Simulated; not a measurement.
# H_F (+1) in a 40-atom cell of KZnF3 (Pm-3m)

Aim: the structure, spin and electronic states of H_F in KZnF3 (Pm-3m) with charge +1. The model is a cell of 40 host atoms with 1 F taken out and 1 H put in.

Program: an electronic-structure code. Level of theory: plane-wave PAW DFT, PBE; relaxation and single points of a defect supercell at fixed charge in a uniform background. Results are calculated unless marked as measured.

**1. The starting structure**

The cell holds 40 atoms: 8 K, 8 Zn, 23 F and 1 H. Cell: a = 8.255 Å, b = 8.255 Å, c = 8.255 Å, α = 90.0°, β = 90.0°, γ = 90.0°. It derives from KZnF3 (space group Pm-3m). Nearest the centre at fractional (0.250, 0.500, 0.250): H14 at 0.00 Å, Zn2 at 2.06 Å, Zn12 at 2.06 Å, K31 at 2.92 Å, F23 at 2.92 Å, F33 at 2.92 Å, K16 at 2.92 Å, F15 at 2.92 Å. The cell carries charge +1.

As a file:

```xyz
40
Lattice="8.2551 0.0000 0.0000 0.0000 8.2551 0.0000 0.0000 0.0000 8.2551" Properties=species:S:1:pos:R:3 pbc="T T T"
K     0.0000    0.0000    0.0000
Zn    2.0638    2.0638    2.0638
F     0.0000    2.0638    2.0638
F     2.0638    0.0000    2.0638
F     2.0638    2.0638    0.0000
K     0.0000    0.0000    4.1275
Zn    2.0638    2.0638    6.1913
F     0.0000    2.0638    6.1913
F     2.0638    0.0000    6.1913
F     2.0638    2.0638    4.1275
K     0.0000    4.1275    0.0000
Zn    2.0638    6.1913    2.0638
F     0.0000    6.1913    2.0638
H     2.0638    4.1275    2.0638
F     2.0638    6.1913    0.0000
K     0.0000    4.1275    4.1275
Zn    2.0638    6.1913    6.1913
F     0.0000    6.1913    6.1913
F     2.0638    4.1275    6.1913
F     2.0638    6.1913    4.1275
K     4.1275    0.0000    0.0000
Zn    6.1913    2.0638    2.0638
F     4.1275    2.0638    2.0638
F     6.1913    0.0000    2.0638
F     6.1913    2.0638    0.0000
K     4.1275    0.0000    4.1275
Zn    6.1913    2.0638    6.1913
F     4.1275    2.0638    6.1913
F     6.1913    0.0000    6.1913
F     6.1913    2.0638    4.1275
K     4.1275    4.1275    0.0000
Zn    6.1913    6.1913    2.0638
F     4.1275    6.1913    2.0638
F     6.1913    4.1275    2.0638
F     6.1913    6.1913    0.0000
K     4.1275    4.1275    4.1275
Zn    6.1913    6.1913    6.1913
F     4.1275    6.1913    6.1913
F     6.1913    4.1275    6.1913
F     6.1913    6.1913    4.1275
```

Known beforehand: the electronic dielectric constant, 2.38, and the static one, 10.61, computed on the host (DFPT, PBE).

The cell's shortest repeat is 8.3 Å.

The run is spin-polarised, with the moment locked to 1 μB.

**2. Geometry, PBE**

Random displacements of about 0.03 Å break the site symmetry at the start, so that the relaxation can reach a distorted minimum if there is one. Forces are taken at one point at (¼, ¼, ¼). The cell holds 1 electron fewer than the neutral one, with a uniform background that keeps it neutral on the whole. The electron count is odd, so at least one spin is unpaired; this run locks the moment at 1 μB.

Contents of qp1_M1.relax/input.yaml:

```yaml
crystal:
  lattice:
    - [4.12753451, 0.0, 0.0]
    - [0.0, 4.12753451, 0.0]
    - [0.0, 0.0, 4.12753451]
  atoms:
    - { symbol: K, position: [0.0, 0.0, 0.0] }
    - { symbol: Zn, position: [0.5, 0.5, 0.5] }
    - { symbol: F, position: [0.0, 0.5, 0.5] }
    - { symbol: F, position: [0.5, 0.0, 0.5] }
    - { symbol: F, position: [0.5, 0.5, 0.0] }
  supercell: [2, 2, 2]
  defects: [{ substitution: { at: 13, symbol: H } }]
total_charge: 1
basis:
  ecutwfc: 420
  xc_grid: 2
hamiltonian:
  xc: pbe
kpoints:
  mp_grid: { grid: [1, 1, 1], shift: [0.25, 0.25, 0.25] }
magnetization:
  spin_polarized: true
  initial_magnetization: 1
  spin_locking: { lock_magnetization: hard }
scf:
  occupations: { method: fixed }
  max_iter: 80
output:
  forces: true
  charged_corrections: { epsilon: 2.38, static_epsilon: 10.61 }
relax:
  f_tol: 0.02
  max_steps: 80
  random_displacement: { amplitude: 0.03, seed: 602 }
checkpoint:
  write: "../qp1_M1.relax.run"
  compress: false
  write_wavefunctions: true
  write_every: 100000
```

Started as:

```bash
dft run input.yaml --threads 2 --pin off --max-ram 3768MiB --backend cpu --events-out ev --progress --plain --runs-dir out
```

Numbers of over 12 decimals in the logs are rounded to 6 here.

Output:

```text
[... repeated set-up lines and file paths are left out, and long positions are rounded to six places ...]
Engine: dft, aarch64-unknown-linux-gnu
Pseudopotentials: kind: paw
Pseudopotential: K, paw, valence charge 9, recommended cutoff 420 eV (normal), K.paw
Pseudopotential: Zn, paw, valence charge 12, recommended cutoff 420 eV (normal), Zn.paw
Pseudopotential: F, paw, valence charge 7, recommended cutoff 420 eV (normal), F.paw
Pseudopotential: H, paw, valence charge 1, recommended cutoff 420 eV (normal), H.paw
Functional definition: PBE
  parameter kappa = 0.804
  parameter beta = 0.066725
  exchange = pbe_x(kappa = kappa, mu = beta*pi^2/3)
  correlation = pbe_c(beta = beta)
Crystal: 40 atoms, lattice volume = 562.551 Å³
Basis set: ecut = 420 eV, 11067 PW (Γ), exchange–correlation on 120×120×120 points (8 copies of the dense FFT grid, shifted against one another)
Bands: 205, of which v1, the nominal top of the filled ones, is band 165 counted from 1 (164 counted from 0)
Symmetry: 1 space group operations
k-points: 1
Non-local potential: K, projectors of the file, l = 0: 3, l = 1: 2, l = 2: 2
Non-local potential: Zn, projectors of the file, l = 0: 2, l = 1: 2, l = 2: 3, l = 3: 1
Non-local potential: F, projectors of the file, l = 0: 2, l = 1: 2, l = 2: 1
Non-local potential: H, projectors of the file, l = 0: 2, l = 1: 1
PAW form: soft (Blöchl's): semilocal exchange-correlation on the pseudo side does not see the compensation charge
PAW one-centre angular grid: K, 110 points (default); XC on 64 Gauss nodes
PAW one-centre angular grid: Zn, 590 points (default); XC on 64 Gauss nodes
PAW one-centre angular grid: F, 110 points (default); XC on 64 Gauss nodes
PAW one-centre angular grid: H, 110 points (default); XC on 64 Gauss nodes
Initial density: superposition of atomic densities (chi_scale 0.1, normalization cell, long waves kept (reshape's long-wave potential 0.32 eV rms))
Starting moments: Σ|m| = 1 μB on 40 of 40 sites
Initial wavefunctions: pseudopotential atomic-orbital guess
Functional: x = pbe(κ = 0.804, μ = 0.219515), c = pbe(β = 0.066725)
SCF iter   1: F=—  HF=-57551.618418 eV  |F-HF|=—  |Δ(HF+E_count)|=         —  Δρ=9.44e-2 (↑8.95e-2 ↓9.44e-2)  dr2=1.52e2  dr2_m=2.57e-1  M=1.000 μB ∫|m|=1.078 μB  β_m=0.30  ethr=3.10e-3  ⟨swp⟩=4.0  Hψ=1320  notcnv=0  defer=76
preconditioner: auto → Resta (q_TF=auto, 2.495 Å⁻¹)  ε∞=4.2  [insulator: Δε(μ)=0.050 eV  Ē_g=15.451 eV  n_scr=146 (ndim 8)  ℏωp=27.7 eV  f_vac=0.012  ε∞_Penn≈4.2]
spin=Collinear: Resta preconditioning applied to the charge; magnetization (m = ρ↑ − ρ↓) channel mixes plain (no charge-response kernel on spin).
SCF iter   2: F=—  HF=-57513.308796 eV  |F-HF|=—  |Δ(HF+E_count)|=    3.83e1  Δρ=4.12e-2 (↑3.71e-2 ↓4.12e-2)  dr2=3.37e1  dr2_m=2.31e-1  M=1.000 μB ∫|m|=1.109 μB  β_m=0.39  ethr=3.10e-3  ⟨swp⟩=3.0  Hψ=768  notcnv=0  defer=77
SCF iter   3: F=—  HF=-57502.871837 eV  |F-HF|=—  |Δ(HF+E_count)|=    1.04e1  Δρ=2.08e-2 (↑1.63e-2 ↓2.08e-2)  dr2=7.21e0  dr2_m=2.05e-1  M=1.000 μB ∫|m|=1.118 μB  β_m=0.47  ethr=3.10e-3  ⟨swp⟩=2.0  Hψ=778  notcnv=0  defer=75
SCF iter   4: F=—  HF=-57500.445544 eV  |F-HF|=—  |Δ(HF+E_count)|=    2.43e0  Δρ=9.53e-3 (↑8.45e-3 ↓9.53e-3)  dr2=1.92e0  dr2_m=7.73e-2  M=1.000 μB ∫|m|=1.091 μB  β_m=0.56  ethr=2.19e-3  ⟨swp⟩=2.0  Hψ=718  notcnv=0  defer=74
SCF iter   5: F=—  HF=-57499.931657 eV  |F-HF|=—  |Δ(HF+E_count)|=   5.14e-1  Δρ=1.56e-2 (↑3.62e-3 ↓1.56e-2)  dr2=2.82e0  dr2_m=2.65e-1  M=1.000 μB ∫|m|=1.166 μB  β_m=0.52  ethr=5.83e-4  ⟨swp⟩=2.5  Hψ=675  notcnv=0  defer=77
SCF iter   6: F=—  HF=-57499.979409 eV  |F-HF|=—  |Δ(HF+E_count)|=   4.78e-2  Δρ=6.34e-3 (↑3.02e-3 ↓6.34e-3)  dr2=4.80e-1  dr2_m=3.51e-2  M=1.000 μB ∫|m|=1.079 μB  β_m=0.54  ethr=5.83e-4  ⟨swp⟩=2.0  Hψ=577  notcnv=0  defer=77
SCF iter   7: F=—  HF=-57499.932573 eV  |F-HF|=—  |Δ(HF+E_count)|=   4.68e-2  Δρ=4.23e-3 (↑1.68e-3 ↓4.23e-3)  dr2=2.32e-1  dr2_m=2.56e-2  M=1.000 μB ∫|m|=1.074 μB  β_m=0.57  ethr=1.46e-4  ⟨swp⟩=2.0  Hψ=557  notcnv=0  defer=77
SCF iter   8: F=—  HF=-57499.921853 eV  |F-HF|=—  |Δ(HF+E_count)|=   1.07e-2  Δρ=3.48e-3 (↑6.02e-4 ↓3.48e-3)  dr2=1.42e-1  dr2_m=1.57e-2  M=1.000 μB ∫|m|=1.069 μB  β_m=0.61  ethr=7.07e-5  ⟨swp⟩=2.0  Hψ=656  notcnv=0  defer=77
SCF iter   9: F=—  HF=-57499.910192 eV  |F-HF|=—  |Δ(HF+E_count)|=   1.17e-2  Δρ=2.70e-3 (↑3.55e-4 ↓2.70e-3)  dr2=8.55e-2  dr2_m=8.87e-3  M=1.000 μB ∫|m|=1.067 μB  β_m=0.59  ethr=4.32e-5  ⟨swp⟩=2.5  Hψ=631  notcnv=0  defer=77
SCF iter  10: F=—  HF=-57499.901944 eV  |F-HF|=—  |Δ(HF+E_count)|=   8.25e-3  Δρ=1.96e-3 (↑1.96e-4 ↓1.96e-3)  dr2=4.77e-2  dr2_m=5.00e-3  M=1.000 μB ∫|m|=1.066 μB  β_m=0.55  ethr=2.60e-5  ⟨swp⟩=2.0  Hψ=444  notcnv=0  defer=77
SCF iter  11: F=—  HF=-57499.894859 eV  |F-HF|=—  |Δ(HF+E_count)|=   7.08e-3  Δρ=1.15e-3 (↑1.38e-4 ↓1.15e-3)  dr2=1.72e-2  dr2_m=1.77e-3  M=1.000 μB ∫|m|=1.067 μB  β_m=0.51  ethr=1.45e-5  ⟨swp⟩=3.0  Hψ=439  notcnv=0  defer=77
SCF iter  12: F=—  HF=-57499.891847 eV  |F-HF|=—  |Δ(HF+E_count)|=   3.01e-3  Δρ=5.33e-4 (↑1.02e-4 ↓5.33e-4)  dr2=3.62e-3  dr2_m=3.95e-4  M=1.000 μB ∫|m|=1.069 μB  β_m=0.56  ethr=5.23e-6  ⟨swp⟩=2.5  Hψ=434  notcnv=0  defer=77
SCF iter  13: F=—  HF=-57499.890968 eV  |F-HF|=—  |Δ(HF+E_count)|=   8.79e-4  Δρ=2.37e-4 (↑1.07e-4 ↓2.37e-4)  dr2=7.48e-4  dr2_m=9.35e-5  M=1.000 μB ∫|m|=1.070 μB  β_m=0.66  ethr=1.10e-6  ⟨swp⟩=2.0  Hψ=547  notcnv=0  defer=77
SCF iter  14: F=—  HF=-57499.890994 eV  |F-HF|=—  |Δ(HF+E_count)|=   2.63e-5  Δρ=8.72e-4 (↑4.82e-5 ↓8.72e-4)  dr2=7.01e-3  dr2_m=9.76e-4  M=1.000 μB ∫|m|=1.073 μB  β_m=0.22  ethr=2.27e-7  ⟨swp⟩=2.0  Hψ=558  notcnv=0  defer=77  recentre
SCF iter  15: F=-57497.126811 eV  HF=-57499.912476 eV  |F-HF|=2.79e0  |Δ(HF+E_count)|=   2.15e-2  Δρ=1.76e-2 (↑1.37e-4 ↓1.76e-2)  dr2=3.35e0  dr2_m=3.99e-1  M=1.000 μB ∫|m|=1.213 μB  β_m=0.42  ethr=2.27e-7  ⟨swp⟩=2.0  Hψ=733  notcnv=0  defer=77
SCF iter  16: F=-57497.632597 eV  HF=-57499.896305 eV  |F-HF|=2.26e0  |Δ(HF+E_count)|=   1.62e-2  Δρ=1.58e-2 (↑8.50e-5 ↓1.58e-2)  dr2=2.72e0  dr2_m=3.22e-1  M=1.000 μB ∫|m|=1.180 μB  β_m=0.13  ethr=2.27e-7  ⟨swp⟩=2.0  Hψ=666  notcnv=0  defer=77
SCF iter  17: F=-57499.889054 eV  HF=-57499.891042 eV  |F-HF|=1.99e-3  |Δ(HF+E_count)|=   5.26e-3  Δρ=5.14e-4 (↑9.40e-5 ↓5.14e-4)  dr2=2.35e-3  dr2_m=2.85e-4  M=1.000 μB ∫|m|=1.070 μB  β_m=0.26  ethr=2.27e-7  ⟨swp⟩=2.0  Hψ=622  notcnv=0  defer=77
SCF iter  18: F=-57499.890643 eV  HF=-57499.890853 eV  |F-HF|=2.11e-4  |Δ(HF+E_count)|=   1.89e-4  Δρ=1.51e-4 (↑3.25e-5 ↓1.51e-4)  dr2=2.60e-4  dr2_m=3.20e-5  M=1.000 μB ∫|m|=1.072 μB  β_m=0.38  ethr=2.27e-7  ⟨swp⟩=2.0  Hψ=541  notcnv=0  defer=77
[...]
NSCF: frozen V_eff on 1 k-points
the band table was solved once a step of the walk had ended and its energy, with any forces and stress, was formed, with the checks that follow a solve (1806 applications of the Hamiltonian). They found nothing against the state; [...]
SCF converged after 8 iterations
Stability checked in part: among states of this total moment the steps that led to this state did not find it unstable. No probe was made; neither looks for a lower state of another moment (fixed_total_moment; see scf.lower_state_search)
Magnetization: 1.0000 μB (165.0000 up, 164.0000 down)
Absolute magnetization: 1.0548 μB (∫|ρ↑−ρ↓|, with the PAW one-centre terms)
Spin contamination: 0.0032 ħ² per cell (⟨S²⟩ above its minimum at these occupations)
Per-site moments (μB) at R_I (Å): [(8.9496749558306e-6, 1.181520), (0.013185, 0.827407), (0.011935, 0.829964), [... 37 left out ...]
Free energy (F): -57500.411860 eV
Harris-Foulkes:  -57500.411860 eV  (|F-HF|=2.54e-8)
Internal energy: -57500.411860 eV  (E = F + TS)
E sigma→0 (E₀):  -57500.411860 eV
Fermi energy:    3.009901 (↑ 3.004658, ↓ 3.009901) eV
--- Per-component energies (eV) ---
  E_band       = -1399.535001
  E_kinetic    = 7828.297712
  E_local      = -32957.646648  (includes V_loc(G=0)·N_el)
  E_nonlocal   = 6774.315949
  E_hartree    = 13033.169218
  E_xc         = -4004.246049
  E_vxc        = -4075.009702  (∫ρ·V_xc dr)
  E_paw        = -25554.028698  (= ΣΔE_a)
  E_vpaw       = -5035.872744  (= ΣTr[D̂ρ^β])
  E_aug_tail   = 0.043535  (compensation charges beyond the density's cutoff)
  E_ewald      = -22620.316878
  E_smearing   = -0.000000  (= −TS)
  E_closure    = 0.000000  (closes the sum)
  E_deformation_potential = 12.762854  (in the stress; not in F)
  Σ components = -57500.411860   (vs F -57500.411860, Δ=0.00e0)
--- Forces (eV/Å), atoms counted from 1 ---
  atom   1  K     -0.00070283     0.00140916    -0.00068366
  atom   2  Zn     0.00121828     0.00605998     0.00060781
  atom   3  F     -0.00225624     0.00029212    -0.00027472
  atom   4  F      0.00007147     0.00133284    -0.00062433
  atom   5  F      0.00042351    -0.00007655    -0.00176990
  atom   6  K     -0.00076433     0.00165900     0.00094358
  atom   7  Zn    -0.00047523    -0.00178463    -0.00068150
  atom   8  F      0.00037416     0.00090957    -0.00008755
  atom   9  F     -0.00025047    -0.00248758     0.00022348
  atom  10  F      0.00062731    -0.00125243     0.00199105
  atom  11  K      0.00036712     0.00080952     0.00059541
  atom  12  Zn    -0.00366383    -0.01091929    -0.00137429
  atom  13  F     -0.00010310    -0.00092779    -0.00013463
  atom  14  H     -0.00007963     0.00506164     0.00026773
  atom  15  F      0.00030120    -0.00069907    -0.00047439
  atom  16  K      0.00057712     0.00072628    -0.00106198
  atom  17  Zn     0.00025822    -0.00037238     0.00114816
  atom  18  F      0.00203350    -0.00002057    -0.00020366
  atom  19  F     -0.00030899     0.00283841    -0.00014075
  atom  20  F      0.00010471    -0.00224206     0.00132886
  atom  21  K      0.00109022     0.00145139    -0.00047186
  atom  22  Zn     0.00067819    -0.00182272    -0.00011644
  atom  23  F      0.00095921    -0.00168908     0.00015061
  atom  24  F     -0.00015666    -0.00187582     0.00022511
  atom  25  F      0.00018276     0.00126366    -0.00126379
  atom  26  K      0.00109073     0.00165861     0.00052390
  atom  27  Zn    -0.00074083     0.00300585    -0.00021016
  atom  28  F     -0.00077118     0.00060397    -0.00014600
  atom  29  F      0.00034379    -0.00162073     0.00005535
  atom  30  F     -0.00006257     0.00080543     0.00064537
  atom  31  K     -0.00009846     0.00106535     0.00122464
  atom  32  Zn    -0.00086945    -0.00070982     0.00015841
  atom  33  F      0.00023968    -0.00406721     0.00003116
  atom  34  F      0.00020773     0.00320065    -0.00000378
  atom  35  F      0.00050600    -0.00004292     0.00115583
  atom  36  K     -0.00008833     0.00135649    -0.00151188
  atom  37  Zn     0.00005755    -0.00065899     0.00024265
  atom  38  F     -0.00176864    -0.00029144     0.00007817
  atom  39  F      0.00082586    -0.00207106     0.00056510
  atom  40  F      0.00061666     0.00002347    -0.00092865
  max |Σ_I F_I| component: 9.88e-5 eV/Å
--- Charged-cell corrections in eV (Makov–Payne, q = +1.000 e, ε = 10.610) ---
  F (periodic)     = -57500.411860  (uncorrected; the corrections below are reported, never added to it)
  E_corr1          = +0.233233  (monopole, q²α_M/2εL)
  F Makov-Payne    = -57500.178626  (F + E_corr1; no measured alignment; for a localised charge, not one spread in a band: unchecked)
  no potential alignment in this run, which stands beside a crystal: run the host's input off dft write-host-input, and read the two finished runs by dft place-levels (neither reads a slab, a wire or a sheet, whose cell leaves a vacuum)
--- Band table (eV) ---
  k-point 0 ↑: bands = ["-23.4823", "-23.4726", "-23.4724", "-23.4647", [... 197 left out ...] "14.4455", "14.5342", "14.5490", "14.5673"]
  k-point 0 ↓: bands = ["-23.4823", "-23.4726", "-23.4724", "-23.4647", [... 197 left out ...] "14.4506", "14.5458", "14.5536", "14.5694"]
--- Relaxed structure (12 steps of the walk, 12 accepted, 0 SCFs on fresh bases) ---
  F+E_penalty+E_count = -57500.41185978 eV   max|allowed force component| = 1.092e-2 eV/Å
  atoms:
    - { symbol: K, position: [-0.004513, -0.001234, -0.004358] }
    - { symbol: Zn, position: [0.250181, 0.234709, 0.250390] }
    - { symbol: F, position: [0.008177, 0.263687, 0.250342] }
    - { symbol: F, position: [0.249713, -0.008273, 0.250144] }
    - { symbol: F, position: [0.250132, 0.263495, 0.008323] }
    - { symbol: K, position: [-0.004467, -0.001151, 0.504871] }
    - { symbol: Zn, position: [0.250165, 0.251138, 0.750317] }
    - { symbol: F, position: [0.001724, 0.247724, 0.750379] }
    - { symbol: F, position: [0.250169, 1.0563382032457102e-5, 0.750397] }
    - { symbol: F, position: [0.250195, 0.262824, 0.492467] }
    - { symbol: K, position: [-0.008788, 0.498316, -0.008623] }
    - { symbol: Zn, position: [0.250115, 0.752318, 0.250189] }
    - { symbol: F, position: [0.004466, 0.739182, 0.250226] }
    - { symbol: H, position: [0.250220, 0.542572, 0.250161] }
    - { symbol: F, position: [0.250059, 0.739363, 0.004572] }
    - { symbol: K, position: [-0.008748, 0.498350, 0.509193] }
    - { symbol: Zn, position: [0.250126, 0.747958, 0.750260] }
    - { symbol: F, position: [0.001496, 0.750541, 0.750131] }
    - { symbol: F, position: [0.250165, 0.499183, 0.750208] }
    - { symbol: F, position: [0.250226, 0.738998, 0.495850] }
    - { symbol: K, position: [0.504733, -0.001149, -0.004312] }
    - { symbol: Zn, position: [0.750123, 0.251160, 0.250322] }
    - { symbol: F, position: [0.492258, 0.262737, 0.250381] }
    - { symbol: F, position: [0.750474, 2.3192006518648168e-5, 0.250300] }
    - { symbol: F, position: [0.750189, 0.247705, 0.001926] }
    - { symbol: K, position: [0.504786, -0.001101, 0.504943] }
    - { symbol: Zn, position: [0.750185, 0.247630, 0.750335] }
    - { symbol: F, position: [0.498609, 0.247752, 0.750424] }
    - { symbol: F, position: [0.750137, -0.000830, 0.750299] }
    - { symbol: F, position: [0.750240, 0.247740, 0.498732] }
    - { symbol: K, position: [0.509005, 0.498345, -0.008627] }
    - { symbol: Zn, position: [0.750202, 0.747975, 0.250273] }
    - { symbol: F, position: [0.495774, 0.739415, 0.250308] }
    - { symbol: F, position: [0.749849, 0.499198, 0.250289] }
    - { symbol: F, position: [0.750005, 0.750540, 0.001639] }
    - { symbol: K, position: [0.509028, 0.498307, 0.509258] }
    - { symbol: Zn, position: [0.750113, 0.750318, 0.750257] }
    - { symbol: F, position: [0.498746, 0.750621, 0.750299] }
    - { symbol: F, position: [0.750073, 0.498962, 0.750249] }
    - { symbol: F, position: [0.750132, 0.750600, 0.498892] }
```

Wall time 3.8 min (2 threads of Arm Neoverse V2, shared host); peak memory 1.5 GiB.

The steps of the relaxation:

| step | energy less that of the first step (eV) | largest force component (eV/Å) |
| --- | --- | --- |
| 1 | 0.0000 | 0.7365 |
| 2 | -0.3244 | 0.5147 |
| 3 | -0.4786 | 0.1595 |
| 4 | -0.4831 | 0.0586 |
| 5 | -0.4843 | 0.0326 |
| 6 | -0.4905 | 0.0951 |
| 7 | -0.4974 | 0.1357 |
| 8 | -0.5072 | 0.1425 |
| 9 | -0.5162 | 0.1523 |
| 10 | -0.5203 | 0.0235 |
| 11 | -0.5203 | 0.0238 |
| 12 | -0.5210 | 0.0109 |

The atoms that moved most (Å, from the sites as typed, ahead of the random displacement, the mean shift of all atoms taken out):

| atom | dx | dy | dz | length |
| --- | --- | --- | --- | --- |
| H14 | 0.001 | 0.350 | -0.001 | 0.350 |
| F3 | 0.066 | 0.112 | 0.000 | 0.130 |
| F5 | 0.000 | 0.110 | 0.066 | 0.129 |
| Zn2 | 0.000 | -0.127 | 0.001 | 0.127 |
| F10 | 0.000 | 0.105 | -0.065 | 0.123 |
| F23 | -0.065 | 0.104 | 0.001 | 0.123 |
| K36 | 0.073 | -0.015 | 0.074 | 0.105 |
| K11 | -0.074 | -0.015 | -0.074 | 0.105 |

Final coordinates:

```xyz
40
Lattice="8.2551 0.0000 0.0000 0.0000 8.2551 0.0000 0.0000 0.0000 8.2551" Properties=species:S:1:pos:R:3 pbc="T T T"
K    -0.0373   -0.0102   -0.0360
Zn    2.0653    1.9375    2.0670
F     0.0675    2.1768    2.0666
F     2.0614   -0.0683    2.0650
F     2.0649    2.1752    0.0687
K    -0.0369   -0.0095    4.1677
Zn    2.0651    2.0732    6.1939
F     0.0142    2.0450    6.1944
F     2.0652    0.0001    6.1946
F     2.0654    2.1696    4.0654
K    -0.0725    4.1136   -0.0712
Zn    2.0647    6.2104    2.0653
F     0.0369    6.1020    2.0656
H     2.0656    4.4790    2.0651
F     2.0643    6.1035    0.0377
K    -0.0722    4.1139    4.2034
Zn    2.0648    6.1744    6.1934
F     0.0124    6.1958    6.1924
F     2.0651    4.1208    6.1930
F     2.0656    6.1005    4.0933
K     4.1666   -0.0095   -0.0356
Zn    6.1923    2.0733    2.0664
F     4.0636    2.1689    2.0669
F     6.1952    0.0002    2.0662
F     6.1929    2.0448    0.0159
K     4.1670   -0.0091    4.1683
Zn    6.1928    2.0442    6.1941
F     4.1161    2.0452    6.1948
F     6.1924   -0.0069    6.1938
F     6.1933    2.0451    4.1171
K     4.2019    4.1139   -0.0712
Zn    6.1930    6.1746    2.0660
F     4.0926    6.1039    2.0663
F     6.1901    4.1209    2.0662
F     6.1913    6.1958    0.0135
K     4.2021    4.1136    4.2040
Zn    6.1922    6.1939    6.1934
F     4.1172    6.1964    6.1938
F     6.1919    4.1190    6.1934
F     6.1924    6.1963    4.1184
```

The largest force component ends at 0.0109 eV/Å, within the tolerance of 0.02 eV/Å. The energy fell by 0.52 eV, counted from the randomly displaced start.

Neighbours of H14 at the end:

| atom | distance (Å) |
| --- | --- |
| Zn12 | 1.731 |
| Zn2 | 2.541 |
| F20 | 2.597 |
| F15 | 2.598 |
| F33 | 2.598 |
| F13 | 2.598 |
| K31 | 3.043 |
| K11 | 3.044 |
| K36 | 3.045 |
| K16 | 3.046 |
| F3 | 3.048 |
| F5 | 3.048 |
| F23 | 3.054 |
| F10 | 3.055 |

(Continued in part 2 of 2.)

[Logs are printed without paths, hosts, clocks, repeated set-up lines and the standing remarks that a program may print on its own settings, such as how far it seeks lower states.]

[Hosts, paths, dates, database ids (printed as entryN), source tags and the programs' standing remarks are cut or masked in the printed files.]

[A defect's name tells the site on which it was built; relaxed atoms can leave that site.]

[For some hosts the program warned that the k-mesh of the response run may be too coarse for force constants and the static dielectric constant; such warnings are not shown here.]
